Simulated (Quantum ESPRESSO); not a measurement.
# BaTiO3: electronic free energy of the static lattice less the lowest against volume, fitted and tested on a withheld row

System: BaTiO3, 1 Ba, 1 Ti and 3 O in the cell, space group Pm-3m. From the study “BaTiO3 (Pm-3m): modes at Γ and the response to a field”.

Method: DFT LDA, scalar-relativistic, plane waves, JTH PAW pseudopotentials (Quantum ESPRESSO 7.5). Settings shared by all rows: cutoff 60 Ry, 8×8×8 k-mesh, fixed occupations, SCF threshold 1.00e-12 Ry. Spin-orbit coupling is left out, which can matter for the heavy elements here.

Each row is one run; the cell is scaled evenly and the fractional positions agree within 0.0002.

Results; the value marked ? is withheld (times on 4 MPI ranks of Arm Neoverse V1, shared host):

```
volume (Å³/atom)  electronic free energy of the static lattice less the lowest (meV/atom)  time
          11.547                                                                    30.33  34 s
          11.916                                                                        ?  30 s
          12.285                                                                     0.00  41 s
          12.653                                                                     6.23  66 s
          13.022                                                                    23.89  43 s
```

**Question.** Fit the rows given and predict the electronic free energy of the static lattice less the lowest at volume = 11.916 Å³/atom.

**Law.** Energy against volume follows the Birch–Murnaghan form, which is a polynomial in the Eulerian strain: second order (which fixes B′ at 4), a parabola in t = (V/12.285)^(−2/3) − 1. In symbols, E = c0 + c1 t + c2 t², with electronic free energy of the static lattice less the lowest in meV/atom.

**Fit.** Least squares on 4 rows gives c0 = 0.040232, c1 = 11.6783 and c2 = 16755.

```
volume (Å³/atom)          t  computed     fit  computed − fit
          11.547   0.042167     30.33  30.324           0.006
          12.285          0      0.00   0.040          -0.040
          12.653  -0.019485      6.23   6.174           0.056
          13.022  -0.038096     23.89  23.912          -0.022
```

The slope vanishes at t = -3.49e-4, so the minimum lies at V = 12.285 × (1 + t)^(−3/2) = 12.29 Å³/atom. There B = V d²E/dV² = (4/9)(1 + t)² (d²E/dt²) / V = 194 GPa.

**Prediction.** At volume = 11.916 Å³/atom, t = 0.020539, so the law predicts 7.348 meV/atom. The computed value is 7.21 meV/atom, 0.138 below the prediction. The row lies between fitted rows, so this is an interpolation.

[Host names and launcher messages were left out of these logs when they were recorded.]

[Logs are printed without paths, hosts, clocks, repeated set-up lines and the standing remarks that a program may print on its own settings, such as how far it seeks lower states.]

[Hosts, paths, dates, database ids (printed as entryN), source tags and the programs' standing remarks are cut or masked in the printed files.]
